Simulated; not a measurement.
# TiTe2 (P-3m1): heat capacity C_V against temperature, fitted and tested on a withheld row

System: TiTe2 (P-3m1), 1 Ti and 2 Te in the cell. Cell as run: a = 3.696, b = 3.696, c = 6.446 Å, angles 90.0, 90.0, 120.0°, 3 atoms. From the study “TiTe2 (P-3m1): from the cell to its phonons”.

Method: DFT PBEsol, scalar-relativistic, plane waves, PAW; PAW set soft_1. Settings shared by all rows: cutoff 420 eV, 15×15×8 k-mesh, 3×3×2 q-mesh, Methfessel-Paxton occupations, smearing width 0.2 eV, PAW set soft 1. The program's warnings: phonon interpolation lacks quadrupole term. Spin-orbit coupling is left out, which can matter for the heavy elements here. These are harmonic frequencies at zero temperature: anharmonic shifts, linewidths and thermal expansion are left out.

Harmonic thermodynamic functions per atom, from the density of states. Interpolated from a 3×3×2 q mesh.

The table, with one value held back:

```csv
temperature (K),heat capacity C_V (J/mol-atom/K)
0,0.00
50,9.72
100,17.92
200,22.68
300,?
400,24.33
500,24.55
600,24.67
700,24.74
800,24.79
900,24.82
1000,24.84
```

Q: Fit the rows given and predict the heat capacity C_V at temperature = 300 K.

**Law.** At high temperature the harmonic heat capacity approaches 3R as C_V = 3R (1 − Θ²/20T² + b/T⁴), a parabola in 1/T², with Θ the second-moment Debye temperature. Only rows above 0.85 × 3R are used. In symbols, C_V = c0 + c1 w + c2 w², w = 10⁴/T², with heat capacity C_V in J/mol-atom/K.

**Fit.** Least squares on 8 rows gives c0 = 24.9433, c1 = -10.0239 and c2 = 3.8815.

```csv
temperature (K),w,computed,fit,computed − fit
200,0.25,22.68,22.680,0.000
400,0.0625,24.33,24.332,-0.002
500,0.04,24.55,24.549,0.001
600,0.027778,24.67,24.668,0.002
700,0.020408,24.74,24.740,0.000
800,0.015625,24.79,24.788,0.002
900,0.012346,24.82,24.820,0.000
1000,0.01,24.84,24.843,-0.003
```

The intercept, 24.94, stands against 3R = 24.94 J/(mol K). From the linear term, Θ = √(−20 × 10⁴ c1 / c0) = 284 K.

**Prediction.** At temperature = 300 K, w = 0.11111, so the law predicts 23.877 J/mol-atom/K. The computed value is 23.88 J/mol-atom/K, within one unit of its last digit of the prediction. The row lies between fitted rows, so this is an interpolation. The miss is of the size of the rounding of the printed values.

Cost of the run (DFPT phonons, PBEsol, TiTe2, 3 atoms, k-mesh 15×15×8, cutoff 420 eV, q-mesh 3×3×2): 12 s of wall time on 1 × NVIDIA GB200 (shared by up to 2 runs) with 16 threads of Arm Neoverse V2, shared host.

[Logs are printed without paths, hosts, clocks, repeated set-up lines and the standing remarks that a program may print on its own settings, such as how far it seeks lower states.]

[Hosts, paths, dates, database ids (printed as entryN), source tags and the programs' standing remarks are cut or masked in the printed files.]
